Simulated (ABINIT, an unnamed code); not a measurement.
**A GW run on B2O3 (Cmc2_1) in ABINIT, with inputs changed**

Aim: change inputs of a GW run on B2O3 (Cmc2_1) and see what moves.

Main program and level: ABINIT 10.8.3; LDA and many-body steps on it, plane waves.

### Step 1. Set-up

Symmetry: Cmc2_1, No. 36, orthorhombic system. The conventional cell has a = 7.817 Å, b = 4.618 Å, c = 4.133 Å, α = 90.00°, β = 90.00°, γ = 90.00°. Nearest to B lie 4 O at 1.38 to 1.51 Å. Nearest to O lie 2 B at 1.38 Å. Nearest to O lie 3 B at 1.50 to 1.51 Å. Farther neighbours and most contacts between anions are not listed.

The cell and positions are those that the Materials Project relaxed with its own functionals (PBE, PBE+U or r2SCAN), kept fixed.

### Step 2. Screening, 3×3×2 mesh, 73 bands, screening to 114.3 eV

This step: ABINIT 10.8.3; RPA screening on LDA, plane waves, norm-conserving pseudopotentials.

The RPA dielectric matrix is built and inverted for each q.

Input file run.abi:

```
acell 3*1.0 Angstrom
rprim 
  3.908652957500 -2.309224812200 0.000000000000
  3.908652957500 2.309224812200 0.000000000000
  0.000000000000 0.000000000000 4.133428500000
ntypat 2
znucl 5 8
natom 10
typat 1 1 1 1 2 2 2 2 2 2
xred 
  0.324448730000 0.005559930000 0.432205470000
  0.675551270000 0.994440070000 0.932205470000
  0.005559930000 0.324448730000 0.932205470000
  0.994440070000 0.675551270000 0.432205470000
  0.245118930000 0.754881070000 0.499814370000
  0.754881070000 0.245118930000 0.999814370000
  0.660523020000 0.921122190000 0.581586350000
  0.339476980000 0.078877810000 0.081586350000
  0.921122190000 0.660523020000 0.081586350000
  0.078877810000 0.339476980000 0.581586350000
pp_dirpath "pseudos"
pseudos "B.upf, O.upf"
ecut 36
ngkpt 3 3 2
nshiftk 1
shiftk 0 0 0
kptopt 1
chksymbreak 0
istwfk *1
occopt 1
irdwfk 1
optdriver 3
nband 73
ecuteps 4.2
inclvkb 2
awtr 1
symchi 1
indata_prefix "in"
outdata_prefix "out"
tmpdata_prefix "tmp"
```

The run is started by

```console
$ OMP_NUM_THREADS=1 mpirun -n 4 abinit run.abi > log
```

What it wrote:

```text
.Version 10.8.3 of ABINIT. v10.8.2 released Aug 2026.

 Symmetries : space group Cm c 2_1 (# 36); Bravais oC (1-face-center ortho.)
[... echo of the input left out ...]
== DATASET  1 ==================================================================
-   mpi_nproc: 4, omp_nthreads: 1 (-1 if OMP is not activated)

--- !DatasetInfo
iteration_state: {dtset: 1, }
dimensions: {natom: 10, nkpt: 8, mband: 73, nsppol: 1, nspinor: 1, nspden: 1, mpw: 5220, }
cutoff_energies: {ecut:  36.0, pawecutdg:  -1.0, }
electrons: {nelect:   4.80000000E+01, charge:   0.00000000E+00, occopt:   1.00000000E+00, tsmear:   1.00000000E-02, }

 SCREENING: Calculation of the susceptibility and dielectric matrices

 Based on a program developped by R.W. Godby, V. Olevano, G. Onida, and L. Reining.
 Incorporated in ABINIT by V. Olevano, G.-M. Rignanese, and M. Torrent.
.Using double precision arithmetic ; gwpc =  8

[... cell and pseudopotentials left out ...]
--------------------------------------------------------------------------------

 ==== K-mesh for the wavefunctions ====
 Number of points in the irreducible wedge :     8
[... list of points left out ...]
 Together with  4 symmetry operations and time-reversal symmetry
 yields    18 points in the full Brillouin Zone.

 ==== Q-mesh for the screening function ====
 Number of points in the irreducible wedge :     8
[... list of points left out ...]
 Together with  4 symmetry operations and time-reversal symmetry
 yields    18 points in the full Brillouin Zone.

 setmesh: FFT mesh size selected  =    32x   32x   30
          total number of points  =        30720

 vcoul_init : cutoff-mode = AUXILIARY_FUNCTION
 q-points for optical limit:   1
     1)      0.000010    0.000020    0.000030

- screening: taking advantage of time-reversal symmetry
- Maximum band index for partially occupied states nbvw = 24
- Remaining bands to be divided among processors   nbcw = 49
- Number of bands treated by each node ~12

 Number of electrons calculated from density =   48.0000; Expected =   48.0000
 average of density, n =  0.095326
 r_s =    1.3580
 omega_plasma =   29.7825 [eV]

 calculating chi0 at frequencies [eV] :
  1    0.000000E+00    0.000000E+00
  2    0.000000E+00    2.978249E+01

--------------------------------------------------------------------------------
  q-point number  1        q = ( 0.000000, 0.000000, 0.000000) [r.l.u.]
--------------------------------------------------------------------------------
[... chi0 elements left out ...]
 For q-point:  0.000010 0.000020 0.000030
  dielectric constant =   2.9176
  dielectric constant without local fields =   3.0609

  Average fulfillment of the sum rule on Im[epsilon] for q-point    1 :     37.73  [%]
[... wings left out ...]
  q-point number  2        q = ( 0.333333, 0.000000, 0.000000) [r.l.u.]
--------------------------------------------------------------------------------
[... chi0 elements left out ...]
  Average fulfillment of the sum rule on Im[epsilon] for q-point    2 :     50.91  [%]

 [... 6 further q-points ...]
```

Run time: 43 s. Hardware: 4 MPI ranks of Intel Xeon 6975P-C (Granite Rapids), shared host; peak memory 1.1 GiB.

Numbers from this step:

* ε∞ with local fields, on this mesh, along the program's q direction: 2.918
* the same without local fields: 3.061
* plasma frequency: 29.78 eV
* plane waves in the screening matrix: 201

Local fields lower ε∞ by 5 %. On a Γ-centred mesh this coarse the value itself is usually too large, while a short band sum pulls it down.

### Step 3. Base

The self-energy is evaluated for the states that the input lists, and the levels follow from it, in one-shot runs by the linearised quasiparticle equation.

This step: G0W0 on LDA, plane waves, norm-conserving pseudopotentials.

run.abi, as its differences from that of step 2:

```diff
@@ -31,8 +31,17 @@
 irdwfk 1
-optdriver 3
+optdriver 4
 nband 73
+gwcalctyp 0
+ecutsigx 36
+symsigma 1
+nkptgw 2
+kptgw 
+  0.0000000000 0.0000000000 0.5000000000
+  0.0000000000 0.0000000000 0.0000000000
+bdgw 
+  23 26
+  23 26
 ecuteps 4.2
-inclvkb 2
-awtr 1
-symchi 1
+irdscr 1
+ppmodel 1
 indata_prefix "in"
```

What it wrote:

```text
.Version 10.8.3 of ABINIT. v10.8.2 released Aug 2026.

 Symmetries : space group Cm c 2_1 (# 36); Bravais oC (1-face-center ortho.)
[... echo of the input left out ...]
== DATASET  1 ==================================================================
-   mpi_nproc: 4, omp_nthreads: 1 (-1 if OMP is not activated)

--- !DatasetInfo
iteration_state: {dtset: 1, }
dimensions: {natom: 10, nkpt: 8, mband: 73, nsppol: 1, nspinor: 1, nspden: 1, mpw: 5220, }
cutoff_energies: {ecut:  36.0, pawecutdg:  -1.0, }
electrons: {nelect:   4.80000000E+01, charge:   0.00000000E+00, occopt:   1.00000000E+00, tsmear:   1.00000000E-02, }

 SIGMA: Calculation of the GW corrections

 Based on a program developped by R.W. Godby, V. Olevano, G. Onida, and L. Reining.
 Incorporated in ABINIT by V. Olevano, G.-M. Rignanese, and M. Torrent.
.Using double precision arithmetic ; gwpc =  8

[... cell and pseudopotentials left out ...]
--------------------------------------------------------------------------------

 ==== K-mesh for the wavefunctions ====
 Number of points in the irreducible wedge :     8
[... list of points left out ...]
 Together with  4 symmetry operations and time-reversal symmetry
 yields    18 points in the full Brillouin Zone.

 ==== Q-mesh for screening function ====
 Number of points in the irreducible wedge :     8
[... list of points left out ...]
 Together with  4 symmetry operations and time-reversal symmetry
 yields    18 points in the full Brillouin Zone.

 vcoul_init : cutoff-mode = AUXILIARY_FUNCTION
 q-points for optical limit:   1
     1)      0.000010    0.000020    0.000030
 setmesh: FFT mesh size selected  =    54x   54x   48
          total number of points  =       139968

 Number of electrons calculated from density =   48.0000; Expected =   48.0000
 average of density, n =  0.095326
 r_s =    1.3580
 omega_plasma =   29.7825 [eV]

 === KS Band Gaps ===
  >>>> For spin  1
   Minimum direct gap =   8.7260 [eV], located at k-point      :   0.0000  0.0000  0.0000
   Fundamental gap    =   8.4803 [eV], Top of valence bands at :   0.0000  0.0000  0.5000
                                       Bottom of conduction at :   0.0000  0.0000  0.0000
 SIGMA fundamental parameters:
 PLASMON POLE MODEL  1
 number of plane-waves for SigmaX                 5217
 number of plane-waves for SigmaC and W            201
 number of plane-waves for wavefunctions          5217
 number of bands                                    73
 number of independent spin polarizations            1
 number of spinorial components                      1
 number of k-points in IBZ                           8
 number of q-points in IBZ                           8
 number of symmetry operations                       4
 number of k-points in BZ                           18
 number of q-points in BZ                           18
 number of frequencies for dSigma/dE                 9
 frequency step for dSigma/dE [eV]                0.25
 number of omega for Sigma on real axis              0
 max omega for Sigma on real axis  [eV]           0.00
 zcut for avoiding poles [eV]                     0.10

 EPSILON^-1 parameters (SCR file):
 dimension of the eps^-1 matrix on file            201
 dimension of the eps^-1 matrix used               201
 number of plane-waves for wavefunctions          5217
 number of bands                                    73
 number of q-points in IBZ                           8
 number of frequencies                               2
 number of real frequencies                          1
 number of imag frequencies                          1

 matrix elements of self-energy operator (all in [eV])

 Perturbative Calculation

--- !SelfEnergy_ee
iteration_state: {dtset: 1, }
kpoint     : [   0.000,    0.000,    0.500, ]
spin       : 1
KS_gap     :    8.902
QP_gap     :   12.299
Delta_QP_KS:    3.396
data: !SigmaeeData |
     Band     E0 <VxcDFT>   SigX SigC(E0)      Z dSigC/dE  Sig(E)    E-E0       E
       23   2.829 -20.333 -26.297   4.862   0.826  -0.210 -21.244  -0.910   1.919
       24   2.829 -20.333 -26.297   4.862   0.826  -0.210 -21.244  -0.910   1.919
       25  11.732 -14.103  -7.502  -3.717   0.862  -0.160 -11.618   2.486  14.217
       26  11.732 -14.103  -7.502  -3.717   0.862  -0.160 -11.618   2.486  14.217

--- !SelfEnergy_ee
iteration_state: {dtset: 1, }
kpoint     : [   0.000,    0.000,    0.000, ]
spin       : 1
KS_gap     :    8.726
QP_gap     :   11.530
Delta_QP_KS:    2.804
data: !SigmaeeData |
     Band     E0 <VxcDFT>   SigX SigC(E0)      Z dSigC/dE  Sig(E)    E-E0       E
       23   2.556 -19.749 -25.747   4.803   0.827  -0.209 -20.738  -0.989   1.567
       24   2.584 -20.087 -25.786   4.624   0.827  -0.209 -20.976  -0.889   1.694
       25  11.310 -12.945  -7.364  -3.381   0.870  -0.149 -11.031   1.915  13.224
       26  11.836 -13.185  -6.755  -3.448   0.866  -0.154 -10.601   2.583  14.419

== END DATASET(S) ==============================================================
================================================================================

 -outvars: echo values of variables after computation  --------
           etotal      0.0000000000E+00
            nband          73
             nkpt           8
          spgroup          36
 [... the other variables as echoed above ...]

 Calculation completed.
```

Run time: 5.8 s. Hardware: 4 MPI ranks; peak memory 1 GiB.

This step gave:

| Quantity | Value |
| --- | --- |
| G0W0 gap on the points computed | 11.30 eV |
| starting gap on the mesh | 8.480 eV |
| k of the valence top | 0, 0, 0.5 |
| k of the conduction bottom | 0, 0, 0 |
| Z at the valence top | 0.826 |
| Z at the conduction bottom | 0.87 |
| least direct G0W0 gap on the computed points | 11.53 eV |

The gap on the mesh goes from 8.48 eV to 11.30 eV, a correction of +2.82 eV.

### Step 4. Broadening of the poles

run.abi, as its differences from that of step 3:

```diff
@@ -46,2 +46,3 @@
 ppmodel 1
+zcut 0.5 eV
 indata_prefix "in"
```

What it wrote:

```text
.Version 10.8.3 of ABINIT. v10.8.2 released Aug 2026.

 Symmetries : space group Cm c 2_1 (# 36); Bravais oC (1-face-center ortho.)
[... echo of the input left out ...]
== DATASET  1 ==================================================================
-   mpi_nproc: 4, omp_nthreads: 1 (-1 if OMP is not activated)

--- !DatasetInfo
iteration_state: {dtset: 1, }
dimensions: {natom: 10, nkpt: 8, mband: 73, nsppol: 1, nspinor: 1, nspden: 1, mpw: 5220, }
cutoff_energies: {ecut:  36.0, pawecutdg:  -1.0, }
electrons: {nelect:   4.80000000E+01, charge:   0.00000000E+00, occopt:   1.00000000E+00, tsmear:   1.00000000E-02, }

 SIGMA: Calculation of the GW corrections

 Based on a program developped by R.W. Godby, V. Olevano, G. Onida, and L. Reining.
 Incorporated in ABINIT by V. Olevano, G.-M. Rignanese, and M. Torrent.
.Using double precision arithmetic ; gwpc =  8

[... cell and pseudopotentials left out ...]
--------------------------------------------------------------------------------

 ==== K-mesh for the wavefunctions ====
 Number of points in the irreducible wedge :     8
[... list of points left out ...]
 Together with  4 symmetry operations and time-reversal symmetry
 yields    18 points in the full Brillouin Zone.

 ==== Q-mesh for screening function ====
 Number of points in the irreducible wedge :     8
[... list of points left out ...]
 Together with  4 symmetry operations and time-reversal symmetry
 yields    18 points in the full Brillouin Zone.

 vcoul_init : cutoff-mode = AUXILIARY_FUNCTION
 q-points for optical limit:   1
     1)      0.000010    0.000020    0.000030
 setmesh: FFT mesh size selected  =    54x   54x   48
          total number of points  =       139968

 Number of electrons calculated from density =   48.0000; Expected =   48.0000
[...]
number of omega for Sigma on real axis              0
 max omega for Sigma on real axis  [eV]           0.00
 zcut for avoiding poles [eV]                     0.50

 EPSILON^-1 parameters (SCR file):
 dimension of the eps^-1 matrix on file            201
 dimension of the eps^-1 matrix used               201
 number of plane-waves for wavefunctions          5217
 number of bands                                    73
 number of q-points in IBZ                           8
 number of frequencies                               2
 number of real frequencies                          1
 number of imag frequencies                          1

 matrix elements of self-energy operator (all in [eV])

 Perturbative Calculation

--- !SelfEnergy_ee
iteration_state: {dtset: 1, }
kpoint     : [   0.000,    0.000,    0.500, ]
spin       : 1
KS_gap     :    8.902
QP_gap     :   12.298
Delta_QP_KS:    3.396
data: !SigmaeeData |
     Band     E0 <VxcDFT>   SigX SigC(E0)      Z dSigC/dE  Sig(E)    E-E0       E
       23   2.829 -20.333 -26.297   4.862   0.826  -0.211 -21.244  -0.910   1.919
       24   2.829 -20.333 -26.297   4.862   0.826  -0.211 -21.244  -0.910   1.919
       25  11.732 -14.103  -7.502  -3.717   0.862  -0.160 -11.618   2.486  14.217
[...]
--- !SelfEnergy_ee
iteration_state: {dtset: 1, }
kpoint     : [   0.000,    0.000,    0.000, ]
spin       : 1
KS_gap     :    8.726
QP_gap     :   11.530
Delta_QP_KS:    2.804
data: !SigmaeeData |
     Band     E0 <VxcDFT>   SigX SigC(E0)      Z dSigC/dE  Sig(E)    E-E0       E
[...]
25  11.310 -12.945  -7.364  -3.381   0.870  -0.149 -11.031   1.915  13.224
       26  11.836 -13.185  -6.755  -3.448   0.866  -0.154 -10.601   2.583  14.419

== END DATASET(S) ==============================================================
================================================================================

 -outvars: echo values of variables after computation  --------
           etotal      0.0000000000E+00
            nband          73
             nkpt           8
          spgroup          36
 [... the other variables as echoed above ...]

 Calculation completed.
```

Wall time 7.5 s (4 MPI ranks); peak memory 0.8 GiB.

This step gave:

* G0W0 gap on the points computed: 11.30 eV
* starting gap on the mesh: 8.480 eV
* k of the valence top: 0, 0, 0.5
* k of the conduction bottom: 0, 0, 0
* Z at the valence top: 0.826
* Z at the conduction bottom: 0.87
* least direct G0W0 gap on the computed points: 11.53 eV

Against G0W0 in ABINIT (3×3×2 mesh, 73 bands, screening to 114.3 eV, Godby-Needs plasmon pole), the gap moves by +0.000 eV.

### Step 5. The runs together

Times are wall times on 4 MPI ranks of Intel Xeon 6975P-C (Granite Rapids), shared host, good to a factor of about two. A run's time includes the screening step that it read.

| run | mesh | bands | screening cutoff (eV) | DFT gap (eV) | gap on the mesh (eV) | direct (eV) | ε∞ used | time |
| --- | --- | --- | --- | --- | --- | --- | --- | --- |
| base | 3×3×2 | 73 | 114.3 | 8.480 | 11.305 | 11.530 | 2.92 | 49 s |
| broadening of the poles | 3×3×2 | 73 | 114.3 | 8.480 | 11.305 | 11.530 | 2.92 | 51 s |

### Step 6. Results

```
base                    : 11.305 eV
broadening of the poles : 11.305 eV
known limits            : not at the basis limit; coarse k mesh
```

Broadening of the poles: no change against base (keys changed: zcut). Bands and cutoff are finite, so the gap is not at the basis limit. The miss can reach some tenths of an eV and take either sign; the mesh is an error of its own. In the G0W0 runs levels were corrected at 2 k points alone, so a gap called «on the mesh» is the least over those, and an edge elsewhere would be missed. The 3×3×2 mesh is coarse for this cell, which bears on the long-range parts of exchange and screening.

[Paths, hosts, dates, memory and timing lines, banners, echoed tables and standing remarks are left out of the program output.]

[Logs are printed without paths, hosts, clocks, repeated set-up lines and the standing remarks that a program may print on its own settings, such as how far it seeks lower states.]

[Runs of the session that timed out or met a known fault of the program may be left out.]

[Hosts, paths, dates, database ids (printed as entryN), source tags and the programs' standing remarks are cut or masked in the printed files.]

[G0W0 gaps are taken among the corrected bands and points alone; a level outside them can change the order at an edge.]

[Where the unnamed code stands beside ABINIT at settings called matched, ABINIT's density can come from a denser mesh and the files from another edition; pairs whose starting gaps differed by over 0.03 eV were left out, so agreement reads better than it is.]
